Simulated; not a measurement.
# Bands by layer and vacuum level of monolayer T-HfS2, part 2 of 4

Wanted: the bands by layer, the work function or ionisation potential, and valence spectra of monolayer T-HfS2. Spin–orbit coupling is left out of the bands unless a step names it.

DFT, PBEsol, plane-wave PAW, default files, scalar-relativistic.

So far, gap on the k-mesh (eV): step 2 (relaxing the atoms) 1.25.

## 3. Layer-resolved bands, DOS and potential (continued)

Peaks of A(k,E) at the labelled points: for each region the eleven nearest the zero at most, each over 6 % of that point's highest, and the highest may be left out; weight and spread sum the levels within three half widths or 0.3 eV, so near peaks share levels. Peaks of the spectral function, the first 40 of 55 rows:

| point | weight on | E (eV) | A (1/eV) | weight near the peak | rms spread of levels (eV) |
| --- | --- | --- | --- | --- | --- |
| K | total | -3.8 | 3.827 | 1 | 0 |
| K | total | -3.5 | 6.703 | 2 | 0 |
| K | total | -1.82 | 8.749 | 3 | 0.032 |
| K | total | 2.68 | 3.236 | 1 | 0 |
| K | total | 3.62 | 6.37 | 2 | 0 |
| K | top | -3.8 | 1.178 | 0.314 | 0 |
| K | top | -3.5 | 1.871 | 0.555 | 0 |
| K | top | -1.82 | 2.728 | 0.949 | 0.033 |
| K | top | 2.68 | 0.358 | 0.11 | 0 |
| K | top | 3.62 | 0.849 | 0.266 | 0 |
| K | middle | -3.8 | 0.54 | 0.13 | 0 |
| K | middle | -3.5 | 1.287 | 0.39 | 0 |
| K | middle | -1.84 | 1.849 | 0.596 | 0.02 |
| K | middle | 2.68 | 1.686 | 0.522 | 0 |
| K | middle | 3.62 | 3.44 | 1.082 | 0 |
| Γ | total | -4.08 | 3.227 | 1 | 0 |
| Γ | total | -2.74 | 6.395 | 2 | 0 |
| Γ | total | -0.84 | 3.306 | 1 | 0 |
| Γ | total | 0 | 6.433 | 2 | 0 |
| Γ | total | 1.98 | 6.443 | 2 | 0 |
| Γ | total | 2.82 | 3.294 | 1 | 0 |
| Γ | top | -4.08 | 0.836 | 0.26 | 0 |
| Γ | top | -2.74 | 1.323 | 0.413 | 0 |
| Γ | top | -0.84 | 0.961 | 0.289 | 0 |
| Γ | top | 0 | 2.386 | 0.745 | 0 |
| Γ | top | 1.98 | 0.635 | 0.192 | 0 |
| Γ | top | 2.82 | 0.82 | 0.253 | 0 |
| Γ | middle | -4.08 | 1.163 | 0.361 | 0 |
| Γ | middle | -2.74 | 2.092 | 0.655 | 0 |
| Γ | middle | -0.84 | 0.561 | 0.171 | 0 |
| Γ | middle | 0 | 0.369 | 0.11 | 0 |
| Γ | middle | 1.98 | 3.252 | 1.018 | 0 |
| Γ | middle | 2.82 | 0.695 | 0.203 | 0 |
| M | total | -4.82 | 3.192 | 1 | 0 |
| M | total | -3.04 | 3.359 | 1 | 0 |
| M | total | -2.46 | 4.082 | 2 | 0.092 |
| M | total | -2.3 | 4.058 | 2 | 0.092 |
| M | total | -1.24 | 4.164 | 2 | 0.082 |
| M | total | -1.1 | 4.136 | 2 | 0.082 |
| M | total | 1.26 | 3.211 | 1 | 0 |

The DOS has structure finer than the step of the table below, so its rows give means over 0.5 eV, whole bins alone (the curve runs from -14.7 to 5.85 eV). Peaks (eV: height): total -11.75: 49.2, -2.45: 6.20; Hf 4f -11.75: 47.2; S 3p -3.35: 3.69, -2.45: 4.12, -1.15: 3.40, -0.55: 2.62; S 3s -11.95: 2.67, -11.25: 4.81; Hf 5d -2.45: 1.87, 2.25: 1.89, 4.05: 4.38, 5.65: 1.68.

* holds the states left over by the projection beside any projected weight of its own. The DOS by E, zero at the valence-band maximum; means over each step; values in states/eV/cell:

| E (eV) | total | Hf 4f | S 3p | S 3s | Hf 5d | Hf 6s | Hf 6p* |
| --- | --- | --- | --- | --- | --- | --- | --- |
| -13.5 | 0 | 0 | 0 | 0 | 0 | 4.5e-7 | 0 |
| -13.0 | 0.170 | 9.4e-4 | 0.00310 | 0.102 | 9.7e-4 | 0.0625 | 2.9e-4 |
| -12.5 | 0.852 | 0.0574 | 0.0174 | 0.525 | 0.00817 | 0.238 | 0.00485 |
| -12.0 | 19.8 | 17.6 | 0.0448 | 1.74 | 0.233 | 0.167 | 0.0213 |
| -11.5 | 12.8 | 9.75 | 0.0333 | 2.37 | 0.490 | 0.112 | 0.0240 |
| -11.0 | 2.35 | 0.519 | 0.0153 | 1.62 | 0.157 | 0.0201 | 0.0246 |
| -10.5 | 1.4e-4 | 0 | 0 | 1.1e-4 | 0 | 4.0e-7 | 2.1e-6 |
| -10.0 | 0 | 0 | 0 | 0 | 0 | 0 | 0 |
| -9.5 | 0 | 0 | 0 | 0 | 0 | 0 | 0 |
| -9.0 | 0 | 0 | 0 | 0 | 0 | 0 | 0 |
| -8.5 | 0 | 0 | 0 | 0 | 0 | 0 | 0 |
| -8.0 | 0 | 0 | 0 | 0 | 0 | 0 | 0 |
| -7.5 | 0 | 0 | 0 | 0 | 0 | 0 | 0 |
| -7.0 | 0 | 0 | 0 | 0 | 0 | 0 | 0 |
| -6.5 | 0 | 0 | 0 | 0 | 0 | 0 | 0 |
| -6.0 | 0 | 0 | 0 | 0 | 0 | 0 | 0 |
| -5.5 | 0 | 0 | 0 | 0 | 0 | 0 | 0 |
| -5.0 | 0.164 | 0 | 0.0954 | 0.00250 | 0.0405 | 0.0236 | 0.00200 |
| -4.5 | 1.11 | 4.5e-4 | 0.661 | 0.0280 | 0.251 | 0.150 | 0.0146 |
| -4.0 | 1.77 | 0.00107 | 1.10 | 0.0965 | 0.370 | 0.185 | 0.0209 |
| -3.5 | 3.44 | 0.00115 | 2.38 | 0.119 | 0.774 | 0.0983 | 0.0690 |
| -3.0 | 2.19 | 7.5e-4 | 1.60 | 0.0241 | 0.473 | 0.0425 | 0.0485 |
| -2.5 | 4.91 | 0.00239 | 3.27 | 0.0615 | 1.47 | 0.0382 | 0.0675 |
| -2.0 | 3.21 | 0.00243 | 2.42 | 0.111 | 0.600 | 0.0211 | 0.0588 |
| -1.5 | 2.22 | 0.00332 | 1.89 | 0.0395 | 0.223 | 0.0168 | 0.0507 |
| -1.0 | 2.73 | 0.00463 | 2.43 | 0.0331 | 0.211 | 0.00803 | 0.0515 |
| -0.5 | 2.05 | 0.00443 | 1.92 | 0.0108 | 0.0890 | 0.00352 | 0.0267 |
| 0.0 | 0.200 | 5.4e-4 | 0.188 | 5.4e-5 | 0.00889 | 8.5e-6 | 0.00276 |
| 0.5 | 2.6e-4 | 0 | 2.6e-4 | 0 | 0 | 0 | 3.7e-6 |
| 1.0 | 0.0945 | 0 | 0.0189 | 0.00280 | 0.0658 | 0.00360 | 0.00339 |
| 1.5 | 1.19 | 1.9e-4 | 0.255 | 0.0255 | 0.823 | 0.0377 | 0.0493 |
| 2.0 | 1.83 | 4.7e-4 | 0.324 | 0.0197 | 1.38 | 0.0308 | 0.0777 |
| 2.5 | 1.57 | 5.5e-4 | 0.281 | 0.00466 | 1.21 | 0.0170 | 0.0646 |
| 3.0 | 1.35 | 5.5e-4 | 0.342 | 0.00462 | 0.926 | 0.00805 | 0.0710 |
| 3.5 | 2.18 | 7.3e-4 | 0.473 | 0.00356 | 1.58 | 0.0207 | 0.0982 |
| 4.0 | 3.66 | 4.9e-4 | 0.355 | 0.00919 | 3.03 | 0.174 | 0.0966 |
| 4.5 | 0.133 | 0 | 0.0126 | 8.8e-4 | 0.108 | 0.00711 | 0.00469 |
| 5.0 | 1.52 | 1.2e-4 | 0.361 | 0.0978 | 0.765 | 0.00963 | 0.286 |
| 5.5 | 2.96 | 1.8e-4 | 0.778 | 0.144 | 1.36 | 0.0722 | 0.611 |

This run's widths, added to any smearing of the DOS itself: Gaussian 0.2 eV, Lorentzian 0.2 eV. Table of intensity by binding energy, zero at the valence-band maximum; values in % of the maximum within 13 eV:

| binding energy (eV) | 21.2 eV | 100 eV | 150 eV | 1486.7 eV | 5414.7 eV |
| --- | --- | --- | --- | --- | --- |
| -1 | 0.889 | 0.0936 | 0.0479 | 0.0232 | 0.0454 |
| 0 | 5.99 | 0.650 | 0.302 | 0.0866 | 0.177 |
| 1 | 40.8 | 4.12 | 1.86 | 0.524 | 1.29 |
| 2 | 59.1 | 4.67 | 2.03 | 0.818 | 2.67 |
| 3 | 46.8 | 3.36 | 1.44 | 0.634 | 2.14 |
| 4 | 31.6 | 2.36 | 1.03 | 0.507 | 1.93 |
| 5 | 5.10 | 0.391 | 0.188 | 0.115 | 0.340 |
| 6 | 0.820 | 0.120 | 0.0838 | 0.0695 | 0.107 |
| 7 | 0.417 | 0.120 | 0.0987 | 0.0910 | 0.117 |
| 8 | 0.261 | 0.163 | 0.146 | 0.140 | 0.168 |
| 9 | 0.180 | 0.282 | 0.262 | 0.258 | 0.301 |
| 10 | 0.132 | 0.694 | 0.651 | 0.646 | 0.767 |
| 11 | - | 7.23 | 5.95 | 5.84 | 9.74 |
| 12 | - | 57.6 | 56.9 | 56.8 | 58.9 |
| 13 | - | 1.60 | 1.46 | 1.45 | 1.93 |
| 14 | - | 0.419 | 0.402 | 0.400 | 0.448 |

Maxima picked by a test of local sharpness, so broad peaks and shoulders can be missing; peaks within 0.45 eV of a curve's cut are left out. Valence peaks, by row:

| photon energy (eV) | binding energy (eV) | height (% of the maximum within 13 eV) | main shell | its share (%) |
| --- | --- | --- | --- | --- |
| 21.2 | 3.325 | 70.25 | S 3p | 52.01 |
| 21.2 | 2.425 | 100 | Hf 5d | 55.87 |
| 21.2 | 1.225 | 47.77 | S 3p | 76.07 |
| 21.2 | 0.6254 | 31.79 | S 3p | 82.39 |
| 100 | 11.78 | 100 | Hf 4f | 96.76 |
| 100 | 3.325 | 5.223 | S 3p | 87.06 |
| 100 | 2.375 | 6.459 | S 3p | 85.21 |
| 100 | 1.225 | 4.803 | S 3p | 94.16 |
| 150 | 11.78 | 100 | Hf 4f | 98.57 |
| 1487 | 11.78 | 100 | Hf 4f | 98.64 |
| 5415 | 11.78 | 100 | Hf 4f | 92.97 |
| 5415 | 2.425 | 4.752 | Hf 5d | 77.99 |

From the valence-band maximum. The planar mean, electrostatic potential by z:

| z (Å) | planar mean, electrostatic potential (eV) |
| --- | --- |
| 0.0 | 6.39 |
| 0.5 | 6.39 |
| 1.0 | 6.39 |
| 1.5 | 6.39 |
| 2.0 | 6.39 |
| 2.5 | 6.39 |
| 3.0 | 6.39 |
| 3.5 | 6.39 |
| 4.0 | 6.39 |
| 4.5 | 6.39 |
| 5.0 | 6.38 |
| 5.5 | 6.32 |
| 6.0 | 6.05 |
| 6.5 | 4.69 |
| 7.0 | -0.886 |
| 7.5 | -4.86 |
| 8.0 | -6.04 |
| 8.5 | -8.18 |
| 9.0 | -9.62 |
| 9.5 | -7.18 |
| 10.0 | -5.92 |
| 10.5 | -4.18 |
| 11.0 | 1.15 |
| 11.5 | 5.31 |
| 12.0 | 6.17 |
| 12.5 | 6.35 |
| 13.0 | 6.38 |
| 13.5 | 6.39 |
| 14.0 | 6.39 |
| 14.5 | 6.39 |
| 15.0 | 6.39 |
| 15.5 | 6.39 |
| 16.0 | 6.39 |
| 16.5 | 6.39 |
| 17.0 | 6.39 |
| 17.5 | 6.39 |

The intensity has structure finer than the step of the table below, so its rows give means over 1 eV, whole bins alone (the curve runs from -14.7 to 1.45 eV). Peaks (eV: height): S K-beta -2.4: 99.9; S K-beta, E along x -2.5: 99.8; S K-beta, E along y -2.5: 99.8; S K-beta, E along z -2.2: 105; S L2,3 -11.4: 99.0.

Shapes are the site's partial DOS without matrix elements, which overweights lines from ligand s bands. Table of intensity by emission energy less the core level's binding energy, zero at the valence-band maximum; means over each step; values in % of the unpolarised maximum:

| emission energy less the core level's binding energy (eV) | S K-beta | S K-beta, E along x | S K-beta, E along y | S K-beta, E along z | S L2,3 | Hf L-beta5 |
| --- | --- | --- | --- | --- | --- | --- |
| -14 | 0.327 | 0.307 | 0.307 | 0.366 | 0.248 | 15.8 |
| -13 | 0.661 | 0.509 | 0.509 | 0.964 | 7.59 | 21.9 |
| -12 | 1.47 | 1.20 | 1.20 | 2.01 | 56.1 | 27.7 |
| -11 | 1.11 | 1.00 | 1.00 | 1.32 | 54.9 | 29.2 |
| -10 | 0.732 | 0.728 | 0.728 | 0.741 | 0.794 | 27.0 |
| -9 | 0.891 | 0.913 | 0.913 | 0.847 | 0.179 | 25.6 |
| -8 | 1.25 | 1.30 | 1.30 | 1.16 | 0.0892 | 27.6 |
| -7 | 1.98 | 2.10 | 2.10 | 1.76 | 0.0571 | 34.0 |
| -6 | 3.96 | 4.33 | 4.33 | 3.22 | 0.0476 | 46.1 |
| -5 | 15.3 | 18.1 | 18.1 | 9.83 | 0.356 | 64.6 |
| -4 | 49.8 | 52.8 | 52.8 | 43.7 | 3.23 | 85.6 |
| -3 | 83.7 | 90.4 | 90.4 | 70.4 | 2.11 | 98.5 |
| -2 | 91.1 | 89.0 | 89.0 | 95.4 | 3.00 | 93.6 |
| -1 | 77.6 | 70.9 | 70.9 | 91.2 | 1.18 | 74.2 |
| 0 | 30.0 | 24.6 | 24.6 | 40.8 | 0.123 | 52.6 |

Sums over each group's atoms; left-over states aren't shared out by site. Site centres, by row:

| group | element | shell | occupied states | centre of occupied part (eV) | centre up to the window's top (eV) |
| --- | --- | --- | --- | --- | --- |
| layer 1 | S | 3s | 1.718 | -10.94 | -10.19 |
| layer 1 | S | 3p | 4.514 | -2.298 | -1.293 |
| layer 2 | Hf | 6s | 0.5937 | -7.993 | -5.076 |
| layer 2 | Hf | 5d | 2.701 | -4.194 | 1.134 |
| layer 2 | Hf | 4f | 14 | -11.77 | -11.77 |
| layer 3 | S | 3s | 1.718 | -10.94 | -10.19 |
| layer 3 | S | 3p | 4.514 | -2.298 | -1.293 |

Window up to 5.8 eV. Shell moments, by row:

| element | shell | occupied states an atom | centre of occupied part (eV) | rms width of occupied part (eV) | centre up to the window's top (eV) | rms width up to the window's top (eV) |
| --- | --- | --- | --- | --- | --- | --- |
| S | 3s | 1.718 | -10.94 | 2.395 | -10.19 | 4.104 |
| S | 3p | 4.514 | -2.298 | 1.373 | -1.293 | 2.678 |
| Hf | 6s | 0.5937 | -7.993 | 4.297 | -5.076 | 6.347 |
| Hf | 6p* | 0.244 | -3.769 | 3.47 | 2.673 | 4.146 |
| Hf | 5d | 2.701 | -4.194 | 3.372 | 1.134 | 4.222 |
| Hf | 4f | 14 | -11.77 | 0.3198 | -11.77 | 0.3596 |

Broadened DOS, unweighted empty DOS against E, zero at the valence-band maximum; read off at these points:

| E (eV) | broadened DOS, unweighted empty DOS (states/eV/cell) |
| --- | --- |
| -0.95 | 0 |
| -0.75 | 0 |
| -0.55 | 0 |
| -0.35 | 0 |
| -0.05 | 0 |
| 0.05 | 0 |
| 0.15 | 0 |
| 0.35 | 5.9e-5 |
| 0.55 | 0.00143 |
| 0.75 | 0.0170 |
| 0.95 | 0.105 |
| 1.15 | 0.361 |
| 1.45 | 1.02 |
| 1.65 | 1.36 |
| 1.85 | 1.59 |
| 2.05 | 1.85 |
| 2.15 | 1.91 |
| 2.25 | 1.88 |
| 2.45 | 1.64 |
| 2.65 | 1.44 |
| 2.85 | 1.36 |
| 3.15 | 1.58 |
| 3.35 | 1.91 |
| 3.55 | 2.38 |
| 3.75 | 3.02 |
| 3.95 | 3.38 |
| 4.15 | 2.61 |
| 4.35 | 1.18 |
| 4.65 | 0.395 |
| 4.85 | 0.910 |
| 5.05 | 1.67 |
| 5.25 | 2.26 |

The spectra weight each projected shell by its atomic cross section (Dirac–Hartree–Slater) and angular factor, for unpolarised light with the analyser at 90° from the beam. Broadening, on top of any smearing of the DOS itself: a Gaussian of 0.2 eV and a Lorentzian of 0.2 eV plus 0 times the binding energy (full widths), Fermi edge at 20 K. Each atom is damped by exp[−depth/(λ cos θ)], θ = 30° from the normal, λ from the universal curve. Curves are cut 10 eV under the photon energy, above any shell that the free atom's threshold puts out of reach, or at the lower edge of the window: 10.2 eV at 21.2 eV, 14.7 eV at 100 eV, 14.7 eV at 150 eV, 14.7 eV at 1486.7 eV and 14.7 eV at 5414.7 eV. A star in tables and legends marks shells that hold the states left over by the projection (0.5 % of the filled ones), a stand-in for orbitals that the files don't project on. Dipole terms alone, which is rough above 3 keV; no background, satellites or final-state effects.

Share of each shell in the spectrum's area (%), by photon energy:

| shell | 21.2 eV | 100 eV | 150 eV | 1486.7 eV | 5414.7 eV |
| --- | --- | --- | --- | --- | --- |
| S 3s | 0.0 | 7.4 | 4.0 | 3.6 | 15.2 |
| S 3p | 56.1 | 19.3 | 10.4 | 2.1 | 2.5 |
| Hf 5d | 43.7 | 2.1 | 0.3 | 2.6 | 9.9 |
| Hf 4f | 0.0 | 71.1 | 85.2 | 91.6 | 71.0 |

Cross sections used, in Mb an electron:

| shell | 21.2 eV | 100 eV | 150 eV | 1486.7 eV | 5414.7 eV |
| --- | --- | --- | --- | --- | --- |
| S 3s | - | 0.12 | 0.067 | 9.8e-4 | 4.3e-5 |
| S 3p | 1.1 | 0.13 | 0.071 | 2.5e-4 | 3.5e-6 |
| Hf 5d | 4.4 | 0.045 | 0.0071 | 1.0e-3 | 4.1e-5 |
| Hf 4f | - | 0.39 | 0.50 | 0.0073 | 6.2e-5 |

Regions along c: top from 10.0 to 14.4 Å, middle from 8.3 to 9.5 Å.

States with weight above 0.08 nearest the zero at K of the zone, within the window kept, -4.8 to 5.3 eV (levels that the program groups as degenerate share a row):

| E (eV) | weight, total | weight, top | weight, middle |
| --- | --- | --- | --- |
| -3.80 | 1.00 | 0.31 | 0.13 |
| -3.49 | 2.00 | 0.56 | 0.39 |
| -1.83 | 2.00 | 0.56 | 0.54 |
| -1.77 | 1.00 | 0.39 | 0.05 |
| 2.67 | 1.00 | 0.11 | 0.52 |
| 3.63 | 2.00 | 0.27 | 1.08 |

States with weight above 0.08 nearest the zero at Γ of the zone, within the window kept, -4.8 to 5.3 eV (levels that the program groups as degenerate share a row):

| E (eV) | weight, total | weight, top | weight, middle |
| --- | --- | --- | --- |
| -4.08 | 1.00 | 0.26 | 0.36 |
| -2.73 | 2.00 | 0.41 | 0.66 |
| -0.83 | 1.00 | 0.29 | 0.17 |
| 0.00 | 2.00 | 0.74 | 0.11 |
| 1.99 | 2.00 | 0.19 | 1.02 |
| 2.82 | 1.00 | 0.25 | 0.20 |

States with weight above 0.08 nearest the zero at M of the zone, within the window kept, -4.8 to 5.3 eV (levels that the program groups as degenerate share a row):

| E (eV) | weight, total | weight, top | weight, middle |
| --- | --- | --- | --- |
| -4.82 | 1.00 | 0.27 | 0.22 |
| -3.04 | 1.00 | 0.34 | 0.14 |
| -2.46 | 1.00 | 0.27 | 0.17 |
| -2.28 | 1.00 | 0.28 | 0.28 |
| -1.25 | 1.00 | 0.31 | 0.20 |
| -1.09 | 1.00 | 0.34 | 0.11 |
| 1.26 | 1.00 | 0.21 | 0.30 |
| 4.05 | 1.00 | 0.02 | 0.79 |
| 4.06 | 1.00 | 0.05 | 0.67 |

The largest force component on a free atom is 0.044 eV/Å, a little over the usual target of 0.03 eV/Å.

## 4. Field of 0.05 V/Å

A field of 0.05 V/Å is put across the sheet, as a gate would, with the atoms held; the dipole correction keeps the images out.

Contents of input.yaml:

```yaml
crystal:
  lattice:
    - [3.6396641799, 0.0, 0.0]
    - [-1.81983209, 3.1520416411, 0.0]
    - [0.0, 0.0, 17.8588062143]
  atoms:
    - { symbol: S, position: [0.3333333333, 0.6666666667, 0.579640392] }
    - { symbol: Hf, position: [0.0, 0.0, 0.5] }
    - { symbol: S, position: [0.6666666667, 0.3333333333, 0.420359608] }
kpoints:
  mp_grid: { grid: [12, 12, 1] }
  band_path:
    path:
      - [0.3333333333333, 0.3333333333333, 0.0]
      - [0.0, 0.0, 0.0]
      - [0.5, 0.0, 0.0]
      - [0.3333333333333, 0.3333333333333, 0.0]
    npoints: 16
scf:
  occupations: { method: fermi_dirac, width: 0.02 }
  n_extra_bands: 8
hamiltonian:
  xc: pbesol
  pseudopotentials: { kind: paw }
output:
  forces: true
  write_potential: true
  volumetric_format: []
  fatbands: true
efield:
  axis: 3
  dipole_correction: true
  amplitude: 0.05
```

Run with:

```bash
> dft run input.yaml --threads 4 --pin off --max-ram 11264MiB --backend cpu --events-out ev --progress --plain --runs-dir out
```

Numbers of over 12 decimals in the logs are rounded to 6 here.

Log:

```text
[...]
Crystal: 3 atoms, lattice volume = 204.883 Å³
Basis set: ecut = 420 eV, 3923 PW (Γ), exchange–correlation on 50×50×240 points (8 copies of the dense FFT grid, shifted against one another)
Bands: 27, of which v1, the nominal top of the filled ones, is band 19 counted from 1 (18 counted from 0)
Symmetry: 6 space group operations
k-points: 19 of 144 (time reversal used)
[...]
SCF iter   1: F=—  HF=-17373.386523 eV  |F-HF|=—  |Δ(HF+E_count)|=         —  Δρ=2.93e-2  dr2=2.71e0  ethr=3.10e-3  p=0.016 e·Å  D=1.37e-2 V/Å  ΔV_dip=-0.25 eV  dr2_dipole=1.06e-5  V_vac-E_F(+/−)=7.06/6.53 eV  ⟨swp⟩=7.6  Hψ=2693  notcnv=0
efield: sawtooth ramp at fractional position 0.9500 (placed from the atoms, in the widest stretch of the axis that holds none; the zero of the levels goes with the place), width 0.1000; the density the first Hamiltonian is built on has a dipole p = 0.016 e·Å; the dipole correction subtracts the counter field D = 1.37e-2 V/Å, which shifts the + side's vacuum level by -0.25 eV against the − side's; the planar-averaged density in the ramp window peaks in size at 2.2e-8 e/Å³
[...]
SCF iter   2: F=—  HF=-17372.597665 eV  |F-HF|=—  |Δ(HF+E_count)|=   7.89e-1  Δρ=1.11e-2  dr2=2.78e-1  ethr=3.10e-3  p=0.014 e·Å  D=1.26e-2 V/Å  ΔV_dip=-0.22 eV  dr2_dipole=1.45e-5  V_vac-E_F(+/−)=6.62/6.07 eV  ⟨swp⟩=3.9  Hψ=1216  notcnv=0  defer=46
[...]
SCF iter  10: F=-17372.530510 eV  HF=-17372.530510 eV  |F-HF|=2.95e-10  |Δ(HF+E_count)|=   2.36e-7  Δρ=1.37e-6  dr2=4.65e-9  ethr=2.63e-10  p=0.015 e·Å  D=1.30e-2 V/Å  ΔV_dip=-0.23 eV  dr2_dipole=9.62e-11  V_vac-E_F(+/−)=6.02/5.48 eV  ⟨swp⟩=11.2  Hψ=3990  notcnv=0
SCF 1 converged in 10 iterations: F = -17372.530510 eV  dr2 = 4.65e-9
[...]
efield: sawtooth ramp at fractional position 0.9500 (kept from the solve that this one continues, or follows in the run), width 0.1000; the density the first Hamiltonian is built on has a dipole p = 0.015 e·Å; the dipole correction subtracts the counter field D = 1.30e-2 V/Å, which shifts the + side's vacuum level by -0.23 eV against the − side's; the planar-averaged density in the ramp window peaks in size at 5.3e-8 e/Å³
SCF converged after 10 iterations
Free energy (F): -17372.530510 eV
[...]
Internal energy: -17372.530510 eV  (E = F + TS)
E sigma→0 (E₀):  -17372.530510 eV
Fermi energy:    -0.788033 eV
Dipole field:    D = 0.013034 V/Å  (p = 0.014758 e·Å, saw-weighted, corrected)
Work function:   not extracted (applied field tilts the vacuum); planar V_es + V_field profile in the machine report
Levels:          The Fermi level and band energies are counted from a zero that moves with the ramp; work functions are not
[...]
--- Forces (eV/Å), atoms counted from 1 ---
  atom   1  S     -0.00000000     0.00000000     0.03357410
  atom   2  Hf    -0.00000000    -0.00000000     0.02047349
  atom   3  S      0.00000000    -0.00000000    -0.05406564
  max |Σ_I F_I| component: 1.81e-5 eV/Å
--- Band table (eV; the first three rows and the last of 19) ---
  k-point 0: bands = [... 15 lower, -4.1436, -2.2455, -1.4126, -1.4126, 0.5741, 0.5741, 1.4065, 3.9412, ... 4 higher]
  k-point 1: bands = [... 15 lower, -4.0981, -2.0805, -1.9334, -1.6232, 0.6128, 0.8375, 1.5738, 3.8751, ... 4 higher]
  k-point 2: bands = [... 15 lower, -3.9846, -2.9455, -2.0182, -1.8397, 0.4730, 1.3713, 1.9425, 3.4963, ... 4 higher]
  k-point 18: bands = [... 15 lower, -4.8998, -3.2537, -3.2406, -3.1792, 1.2621, 2.2199, 2.2215, 4.5224, ... 4 higher]
```

Wall time 11 s (4 threads of Arm Neoverse V1, shared host); peak memory 0.49 GiB.

This step gave:

```yaml
free_energy: -17372.5305 eV
fermi_energy: -0.7880 eV
symmetry_operations: 6
gap_on_the_path: 1.262 eV
least_direct_gap_on_the_path: 1.987 eV
valence_top_on_path: 0 eV
dipole_of_the_cell_along_the_normal: 0.015 e*A
```

Electronic bands along the path, in eV, zero at the valence-band maximum; v1 is the highest filled band, c1 the lowest empty one:

| point | v4 | v3 | v2 | v1 | c1 | c2 | c3 |
| --- | --- | --- | --- | --- | --- | --- | --- |
| K | -3.49 | -1.84 | -1.83 | -1.77 | 2.67 | 3.63 | 3.63 |
| halfway | -2.75 | -2.18 | -1.58 | -0.51 | 2.37 | 2.66 | 4.10 |
| Γ | -2.73 | -0.83 | 0.00 | 0.00 | 1.99 | 1.99 | 2.82 |
| halfway | -2.46 | -2.41 | -0.93 | -0.47 | 1.64 | 3.30 | 3.70 |
| M | -2.46 | -2.28 | -1.25 | -1.09 | 1.26 | 4.05 | 4.06 |
| halfway | -2.45 | -2.24 | -1.88 | -1.34 | 2.08 | 3.78 | 3.90 |
| K | -3.49 | -1.84 | -1.83 | -1.77 | 2.67 | 3.63 | 3.63 |

The electronic bands as a text plot (rows in eV, shown from -4.8 to 2.8 only):

```
    2.7 |++++++++  ++++         +    +++                      +++
    2.3 |        ++++++++++++       +                      +++
    2.0 |                  +++++++++++++                  +
    1.7 |                               +++++           ++
    1.4 |                                    +++++++++++
    1.1 |
    0.7 |
    0.4 |
    0.1 |                     *****
   -0.2 |                  ***** ****
   -0.5 |          ***********      *********
   -0.8 |       ***      * *********    **** **
   -1.2 |     **       ** *          *      ***************
   -1.5 |  ***      ***  *            **                *  ****
   -1.8 |****    ***   **               *                ********
   -2.1 |  ************                  *        ***  *   ****
   -2.4 |                *            **********************
   -2.8 |     *********** ************                      **
   -3.1 |  ***            ***       ****       ***********    *
   -3.4 |*****************              *******           *******
   -3.7 |*       ***   ****           *******                   *
   -4.0 | *******          ***********       **               **
   -4.3 |                                      **          ***
   -4.7 |                                        **********
         K                      Γ                    M          K
```

Side by side:

| quantity | this run | base run | difference |
| --- | --- | --- | --- |
| gap on the k-mesh (eV) | 1.2620 | 1.2620 | -1.8e-5 |

On this path the gap is indirect, 1.26 eV, with the valence top at Γ and the conduction bottom at M. The least direct gap is 1.99 eV.

(Continued in part 3 of 4.)

[Logs are printed without paths, hosts, clocks, repeated set-up lines and the standing remarks that a program may print on its own settings, such as how far it seeks lower states.]

[Hosts, paths, dates, database ids (printed as entryN), source tags and the programs' standing remarks are cut or masked in the printed files.]

[Maps of the electrostatic potential energy from the program leave out the sawtooth potential of an applied field or a dipole correction, so their vacuum need not be flat; work functions include it.]
